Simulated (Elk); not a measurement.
## RbVF3: spin-resolved bands and density of states

Wanted: the exchange-split electronic structure of RbVF3.

Program: Elk 11.2.3 (patched build). Level of theory: PBE with U = 3.46 eV, J = 0.90 eV on V d; all-electron APW+lo, Dirac cores, scalar-relativistic bands. Results are calculated unless marked as measured.

**1. Starting point**

Symmetry: Pm-3m, No. 221, cubic system. The conventional cell has a = 4.182 Å, b = 4.182 Å, c = 4.182 Å, α = 90.00°, β = 90.00°, γ = 90.00°. Rb has 12 F at 2.96 Å nearest. Nearest to V lie 6 F at 2.09 Å. Nearest to F lie 2 V at 2.09 Å and 4 Rb at 2.96 Å. Farther neighbours and most contacts between anions are not listed.

**2. The magnetic state**

Bands and densities of states are read from a converged potential, so the magnetic state comes first.

This is the lowest of the starts that converged (ferro +).

The last three numbers of an atom's line are a seed field in its sphere. It points against the wanted moment and shrinks by the factor reducebf each loop.

Contents of elk.in:

```
tasks
  0
  33
  73

xctype
  20

rgkmax
  7.0

nempty
  12

swidth
  0.003

reducebf
  0.6

epsengy
  1e-05

maxscl
  100

lmaxi
  2

spinpol
  .true.

sppath
  './'

avec
  7.90283465318 0.00000000000 0.00000000000
  0.00000000000 7.90283465318 0.00000000000
  0.00000000000 0.00000000000 7.90283465318

atoms
  3
  'Rb.in'
  1
  0.0000000000 0.0000000000 0.0000000000   0.000000 0.000000 0.000000
  'V.in'
  1
  0.5000000000 0.5000000000 0.5000000000   0.000000 0.000000 -0.300000
  'F.in'
  3
  0.5000000000 0.5000000000 0.0000000000   0.000000 0.000000 0.000000
  0.0000000000 0.5000000000 0.5000000000   0.000000 0.000000 0.000000
  0.5000000000 0.0000000000 0.5000000000   0.000000 0.000000 0.000000

ngridk
  6 6 6

dft+u
  1 1
  2 2 0.127153 0.033074

plot3d
  0 0 0
  1 0 0
  0 1 0
  0 0 1
  21 21 21
```

The run is started by

```
OMP_NUM_THREADS=2 elk
```

Numbers of over 12 decimals in the logs are rounded to 6 here.

What it wrote:

```text
Warning(gndstate): forces or DFT+U at lmaxo under 8 : 6
  [figures from our tests cut]: type lmaxo 8 and lmaxapw 10

--- INFO.OUT ---
┌─────────────────────────┐
│ Elk code version 11.2.3 │
└─────────────────────────┘

All units are atomic (Hartree, Bohr, etc.)

┌─────────────────────────────────────────────────┐
│ Ground-state run starting from atomic densities │
└─────────────────────────────────────────────────┘

Lattice vectors :
   7.902834653       0.000000000       0.000000000
   0.000000000       7.902834653       0.000000000
   0.000000000       0.000000000       7.902834653

Species : 1 (Rb)
 parameters loaded from : Rb.in
 name : rubidium
 nuclear charge    :   -37.00000000
 electronic charge :    37.00000000
 atomic mass :    155798.2686
 muffin-tin radius :    2.600000000
 number of radial points in muffin-tin :   1193
 inner part over the whole radius :   0.9947532429E-02
 number on inner part of muffin-tin    :    847
 approximate nuclear radius :   0.7999050501E-04
 number of mesh points to nuclear radius :    413
 atomic positions (lattice), magnetic fields (Cartesian) :
  1 :   0.00000000  0.00000000  0.00000000    0.00000000  0.00000000  0.00000000

Species : 2 (V)
 parameters loaded from : V.in
 name : vanadium
 nuclear charge    :   -23.00000000
 electronic charge :    23.00000000
 atomic mass :    92860.67382
 muffin-tin radius :    2.128045815
 number of radial points in muffin-tin :    993
 inner part over the whole radius :   0.9964938917E-02
 number on inner part of muffin-tin    :    697
 approximate nuclear radius :   0.6897515165E-04
 number of mesh points to nuclear radius :    329
 atomic positions (lattice), magnetic fields (Cartesian) :
  1 :   0.50000000  0.50000000  0.50000000    0.00000000  0.00000000 -0.30000000

Species : 3 (F)
 parameters loaded from : F.in
 name : fluorine
 nuclear charge    :   -9.000000000
 electronic charge :    9.000000000
 atomic mass :    34631.97045
 muffin-tin radius :    1.773371512
 number of radial points in muffin-tin :    593
 inner part over the whole radius :   0.9822490887E-02
 number on inner part of muffin-tin    :    408
 approximate nuclear radius :   0.5278478738E-04
 number of mesh points to nuclear radius :    176
 atomic positions (lattice), magnetic fields (Cartesian) :
  1 :   0.50000000  0.50000000  0.00000000    0.00000000  0.00000000  0.00000000
  2 :   0.00000000  0.50000000  0.50000000    0.00000000  0.00000000  0.00000000
  3 :   0.50000000  0.00000000  0.50000000    0.00000000  0.00000000  0.00000000

Total number of atoms per unit cell :    5
Total muffin-tin volume :    184.0720596
 ratio of muffin-tin to unit cell volume :   0.3729401877

Spin treatment :
 spin-polarised
 global magnetic field (Cartesian) :    0.000000000       0.000000000       0.000000000
 collinear magnetisation in z-direction

Number of Bravais lattice symmetries :   48
Number of crystal symmetries         :   48
Crystal has inversion symmetry
Real symmetric eigensolver will be used

k-point grid :      6     6     6
k-point offset :    0.000000000       0.000000000       0.000000000
k-point set is reduced with full crystal symmetry group
Total number of k-points :       20

Muffin-tin radius times maximum |G+k| :    7.000000000
 using average radius
Maximum |G+k| for APW functions       :    3.483224668
Maximum (1/2)|G+k|²                   :    6.066427043
Maximum |G| for potential and density :    12.00000000
Constant for pseudocharge density :    8
 order of it for each species :   15  15  15
 order of it for pair densities of each species (exact exchange by exxq0 0: 15) :   15  11   6
Radial integration step length :    1

G-vector grid sizes :     32    32    32
Number of G-vectors :    14363

Maximum angular momentum used for
 APW functions            :    8
 outer part of muffin-tin :    6
 inner part of muffin-tin :    2

Number of empty states         :     60
Total number of valence states :    164
Total number of core states    :     44

Third-order local-orbitals added for an l without core states : T
Total number of local-orbitals :     59

Exchange-correlation functional :     20     0     0
 Perdew-Burke-Ernzerhof, Phys. Rev. Lett. 77, 3865 (1996)
 gradient requirement :    1
 generalised gradient approximation (GGA)

DFT+U calculation
 fully localised limit (FLL)
 see Phys. Rev. B 52, R5467 (1995)
 species : 2 (V), l = 2, U =   0.12715300, J =   0.03307400

Smearing type :    3
 Fermi-Dirac
Smearing width :   0.3000000000E-02
Effective electronic temperature (K) :    947.3250744

Mixing type :    3
 Broyden mixing, J. Phys. A: Math. Gen. 17, L317 (1984)

Kohn-Sham potential initialised from atomic data

┌──────────────────────────────┐
│ Self-consistent loop started │
└──────────────────────────────┘

┌─────────────────┐
│ Loop number : 1 │
└─────────────────┘

Energies :
 Fermi                       :     0.80988346409052E-01
 sum of occupied eigenvalues :     -2462.3365591705
 electron kinetic            :      4328.4414591097
 core electron kinetic       :      4128.3231147105
 Coulomb                     :     -8381.6037179014
 Coulomb potential           :     -6546.9781204292
 nuclear-nuclear             :     -569.77532228185
 electron-nuclear            :     -9090.1061605794
 Hartree                     :      1278.2777649598
 Madelung                    :     -5108.1146576868
 xc potential                :     -243.68594947491
 xc effective B-field        :    -0.162510
 external B-field            :      0.000000
 exchange                    :     -174.45392761732
 correlation                 :     -3.754931
 DFT+U                       :     0.101384
 electron entropic           :    -0.16694011227835E-02
 total energy                :     -4231.2714031201
 (external B-field energy excluded from total)

Density of states at Fermi energy :    53.91267247
 (states/Hartree/unit cell)

Estimated indirect band gap :   0.3047999305E-02
 from k-point 20 to k-point 5
Estimated direct band gap   :   0.9221904064E-02
 at k-point 2

Charges :
 core                        :    44.00000000
 valence                     :    43.00000000
 interstitial                :    4.346808203
 muffin-tins (core leakage)
  species : 1 (Rb)
   atom 1                    :    35.30426682     (  0.9412405679E-04)
  species : 2 (V)
   atom 1                    :    20.89433673     ( -0.2126139158E-06)
  species : 3 (F)
   atom 1                    :    8.818196083     ( -0.2853221854E-06)
   atom 2                    :    8.818196083     ( -0.2853221854E-06)
   atom 3                    :    8.818196083     ( -0.2853221854E-06)
 total in muffin-tins        :    82.65319180
 total calculated charge     :    86.99958272
 total charge                :    87.00000000
 error                       :   0.4172770091E-03

Moments :
 interstitial                :   0.3896686793
 muffin-tins
  species : 1 (Rb)
   atom 1                    :   0.6683967711E-02
  species : 2 (V)
   atom 1                    :    2.510303950
  species : 3 (F)
   atom 1                    :   0.3107014083E-01
   atom 2                    :   0.3107014083E-01
   atom 3                    :   0.3107014083E-01
 total in muffin-tins        :    2.610198341
 total moment                :    2.999867020

[... earlier loops left out ...]

┌──────────────────┐
│ Loop number : 19 │
└──────────────────┘

Energies :
 Fermi                       :     0.235194
 sum of occupied eigenvalues :     -2450.4557547945
 electron kinetic            :      4325.2020295149
 core electron kinetic       :      4127.7437680959
 Coulomb                     :     -8378.2362484100
 Coulomb potential           :     -6544.8995177877
 nuclear-nuclear             :     -569.77532228185
 electron-nuclear            :     -9085.2469108882
 Hartree                     :      1276.7859847600
 Madelung                    :     -5105.7864895162
 xc potential                :     -230.58543884534
 xc effective B-field        :    -0.172827
 external B-field            :      0.000000
 exchange                    :     -174.00158924242
 correlation                 :     -3.754072
 DFT+U                       :     0.114383
 electron entropic           :    -0.53559708571008E-08
 total energy                :     -4230.6754968821
 (external B-field energy excluded from total)

Density of states at Fermi energy :   0.4027828117E-04
 (states/Hartree/unit cell)

Estimated indirect band gap :   0.7875145448E-01
 from k-point 20 to k-point 1
Estimated direct band gap   :   0.1188153311
 at k-point 10

Charges :
 core                        :    44.00000000
 valence                     :    43.00000000
 interstitial                :    4.630917842
 muffin-tins (core leakage)
  species : 1 (Rb)
   atom 1                    :    35.43547549     (  0.9327559649E-04)
  species : 2 (V)
   atom 1                    :    20.95735442     ( -0.2125891356E-06)
  species : 3 (F)
   atom 1                    :    8.658750750     ( -0.2852978751E-06)
   atom 2                    :    8.658750750     ( -0.2852978751E-06)
   atom 3                    :    8.658750750     ( -0.2852978751E-06)
 total in muffin-tins        :    82.36908216
 total calculated charge     :    86.99959170
 total charge                :    87.00000000
 error                       :   0.4082973734E-03

Moments :
 interstitial                :   0.3800042190
 muffin-tins
  species : 1 (Rb)
   atom 1                    :   0.2980592832E-02
  species : 2 (V)
   atom 1                    :    2.536706918
  species : 3 (F)
   atom 1                    :   0.2673224685E-01
   atom 2                    :   0.2673224685E-01
   atom 3                    :   0.2673224685E-01
 total in muffin-tins        :    2.619884252
 total moment                :    2.999888471

┌──────────────────────────────┐
│ Self-consistent loop stopped │
└──────────────────────────────┘

Warning : forces or DFT+U at lmaxo under 8 : 6

Wrote STATE.OUT
```

The job ended after 2.7 min (2 threads of Arm Neoverse V2, shared host; peak memory 0.24 GiB).

Spin moment in the muffin-tin sphere by atom:

```csv
atom,spin moment in the muffin-tin sphere (μB)
Rb1,0.00
V2,2.54
F3,0.03
F4,0.03
F5,0.03
```

This step gave:

```
density of states at the Fermi level : 1.48e-6 states/eV/cell
moment between the spheres           : 0.3800 μB
magnetization                        : 3.000 μB
final state                          : ferromagnetic
```

**3. Bands and density of states**

The potential is kept. Point names follow a standard table for this cell's lattice and can differ from other conventions. The density of states is interpolated from the levels on the mesh (so its value at the Fermi level can differ from the smeared one of the ground-state run), and the bands are solved anew along a path of special points.

Changes to elk.in since step 2:

```diff
@@ -1,5 +1,5 @@
 tasks
-  0
-  33
-  73
+  10
+  20
+  15
 
@@ -47,3 +47,3 @@
   1
-  0.5000000000 0.5000000000 0.5000000000   0.000000 0.000000 -0.300000
+  0.5000000000 0.5000000000 0.5000000000   0.000000 0.000000 -0.000300
   'F.in'
@@ -61,7 +61,14 @@
 
-plot3d
-  0 0 0
-  1 0 0
-  0 1 0
-  0 0 1
-  21 21 21
+wplot
+  300 60 1
+  -0.35000 0.25000
+
+plot1d
+  7 84
+  0.00000000 0.00000000 0.00000000
+  0.00000000 0.50000000 0.00000000
+  0.50000000 0.50000000 0.00000000
+  0.00000000 0.00000000 0.00000000
+  0.50000000 0.50000000 0.50000000
+  0.00000000 0.50000000 0.00000000
+  0.50000000 0.50000000 0.50000000
```

The run is started by

```
OMP_NUM_THREADS=2 elk
```

What it wrote:

```text
┌─────────────────────────────────┐
│ Elk code version 11.2.3 started │
└─────────────────────────────────┘

Info(readinput): the functional depends on the density's gradient
 muffin-tin radial points multiplied by    2.00000
 (not where nrmtscf is given)

┌───────────────────┐
│ Current task : 10 │
└───────────────────┘
Info(checkmt): changed muffin-tin radius of species 2 (V) from   2.4000 to   2.1280
Info(checkmt): changed muffin-tin radius of species 3 (F) from   2.0000 to   1.7734

Info(writedos):
 Total density of states written to TDOS.OUT

 Partial density of states written to PDOS_Sss_Aaaaa.OUT
 for all species and atoms

 Spin-quantisation axis :    0.000000000       0.000000000       1.000000000

 Eigenvalues of a random matrix symmetrised with the site
 symmetries in the Yₗₘ basis written to ELMIREP.OUT for all
 species and atoms. Degenerate eigenvalues correspond to
 irreducible representations of each site symmetry group

 Interstitial density of states written to IDOS.OUT

 Fermi energy is at zero in plots

 DOS units are states/Hartree/unit cell

┌───────────────────┐
│ Current task : 20 │
└───────────────────┘

Info(bandstr):
 Band structure plot written to BAND.OUT

 Fermi energy is at zero in plot

 Vertex location lines written to BANDLINES.OUT

┌───────────────────┐
│ Current task : 15 │
└───────────────────┘

Info(writelsj):
 muffin-tin L, S and J expectation values written to LSJ.OUT

┌──────────────────┐
│ Elk code stopped │
└──────────────────┘
```

Run time: 76 s. Hardware: 2 threads; peak memory 0.33 GiB.

Electronic bands along the path, in eV, zero at the Fermi level; # counts the bands kept:

```csv
point,up #10,up #11,up #12,up #13,down #10,down #11,down #12,down #13
Γ,-2.34,-2.34,-2.33,0.92,1.32,2.46,2.49,2.55
0.55 of the way,-2.30,-1.94,-1.93,1.85,2.36,2.56,2.68,3.01
X,-2.28,-1.65,-1.64,1.89,2.62,2.79,3.16,3.39
0.55 of the way,-1.91,-1.65,-1.41,2.02,2.77,3.07,3.32,3.58
M,-1.65,-1.65,-1.23,2.00,2.75,3.27,3.27,3.73
halfway,-1.98,-1.97,-1.72,1.94,2.64,2.92,3.07,3.15
Γ,-2.34,-2.34,-2.33,0.92,1.32,2.46,2.49,2.55
halfway,-1.73,-1.71,-1.71,2.69,3.19,3.20,3.28,3.45
R,-1.23,-1.23,-1.22,3.77,3.91,3.91,3.92,4.45
halfway,-1.71,-1.46,-1.43,2.70,3.20,3.41,3.47,3.66
X,-2.28,-1.65,-1.64,1.89,2.62,2.79,3.16,3.39
0.53 of the way,-1.66,-1.44,-1.41,2.79,3.24,3.49,3.49,3.69
R,-1.23,-1.23,-1.22,3.77,3.91,3.91,3.92,4.45
```

The density of states has structure finer than the step of the table below, so its rows give means over 0.5 eV, whole bins alone (the curve runs from -9.52 to 6.75 eV). Peaks (eV: height): up -8.00: 10.6, -7.35: 3.99, -6.64: 8.02, -1.69: 5.36; down -7.89: 8.44, -6.97: 5.32, -6.59: 8.29, 3.32: 6.06; Rb1 p up -8.00: 0.114, -7.46: 0.165, -6.69: 0.118, 4.95: 0.057; Rb1 p down -7.89: 0.0775, -7.18: 0.203, -6.59: 0.118, 5.39: 0.0673; V2 d up -8.05: 0.535, -1.69: 4.30, 2.07: 1.46.

Table of density of states by energy, zero at the Fermi level; means over each step; 7 of 8 lines; values in states/eV/cell:

```csv
energy (eV),up,down,Rb1 p up,Rb1 p down,V2 d up,V2 d down,F3 p up
-9.0,0.958,0.437,5.2e-4,3.0e-5,0.0172,0.00508,0.227
-8.5,0.929,1.33,0.00638,0.00410,0.0264,0.0337,0.225
-8.0,5.03,4.04,0.0589,0.0318,0.246,0.170,1.25
-7.5,2.73,2.12,0.103,0.0484,0.120,0.0296,0.654
-7.0,3.35,4.28,0.0543,0.110,0.0688,0.0402,0.878
-6.5,4.89,5.48,0.0536,0.0656,0.0187,0.0131,1.37
-6.0,0.0736,0.309,4.1e-5,4.1e-4,1.4e-5,5.2e-5,0.0216
-5.5,0,0,0,0,0,0,0
-5.0,0,0,0,0,0,0,0
-4.5,0,0,0,0,0,0,0
-4.0,0,0,0,0,0,0,0
-3.5,0,0,0,0,0,0,0
-3.0,0,0,0,0,0,0,0
-2.5,0.0875,0,3.6e-6,0,0.0717,0,3.4e-4
-2.0,2.29,0,5.1e-4,0,1.85,0,0.0389
-1.5,3.54,0,9.9e-4,0,2.85,0,0.105
-1.0,0.0821,0,5.3e-6,0,0.0665,0,0.00276
-0.5,0,0,0,0,0,0,0
0.0,0,0,0,0,0,0,0
0.5,0,0,0,0,0,0,0
1.0,0.00633,0,3.2e-5,0,2.5e-4,0,2.7e-5
1.5,0.105,0.0121,0.00101,6.6e-5,0.0234,1.5e-4,7.1e-4
2.0,1.37,0.0959,0.00488,0.00112,0.967,0.00825,0.00860
2.5,1.31,0.808,0.00812,0.00359,0.887,0.499,0.0193
3.0,1.06,4.22,0.00665,0.0108,0.669,2.92,0.0300
3.5,1.00,4.16,0.00754,0.0148,0.529,2.82,0.0384
4.0,0.505,1.58,0.00976,0.0112,0.0488,0.926,0.0194
4.5,0.988,0.839,0.0134,0.0123,0.0844,0.181,0.0283
5.0,2.05,1.55,0.0397,0.0244,0.112,0.138,0.0620
5.5,1.19,1.88,0.0301,0.0491,0.0455,0.180,0.0342
6.0,0.429,0.751,0.0180,0.0305,0.00952,0.0451,0.0125
```

**4. Summary of results**

```json
{
  "state": "ferromagnetic",
  "largest moment": "2.54 μB"
}
```

In words: Right at the Fermi level (the table gives means over its steps) the density of states is 0 states/eV a cell for spin up and 0 for spin down: a gap in both channels. Within the window shown, the centres of the V2 d states of the two spins lie 3.3 eV apart, a rough measure of the splitting of the spins, to which the U adds. The state is the lowest of the starts that converged; no opposed start was among them. These are Kohn–Sham levels without spin–orbit coupling. With a GGA and lmaxo under 10 this build's totals carry angular errors that reach some ten meV an atom in oxides, so smaller differences are in doubt. Under a U a part-filled d shell can order its orbitals; no such lower state was searched for, and the cell's symmetry can forbid it.

[Logs and program files are shortened in this print: banners, set-up blocks, solver, clock and traceback lines can be left out without a mark of their own.]

[Logs are printed without paths, hosts, clocks, repeated set-up lines and the standing remarks that a program may print on its own settings, such as how far it seeks lower states.]

[Hosts, paths, dates, database ids (printed as entryN), source tags and the programs' standing remarks are cut or masked in the printed files.]

[Where a cell is said to come from a database of computed structures, the database is the Materials Project.]
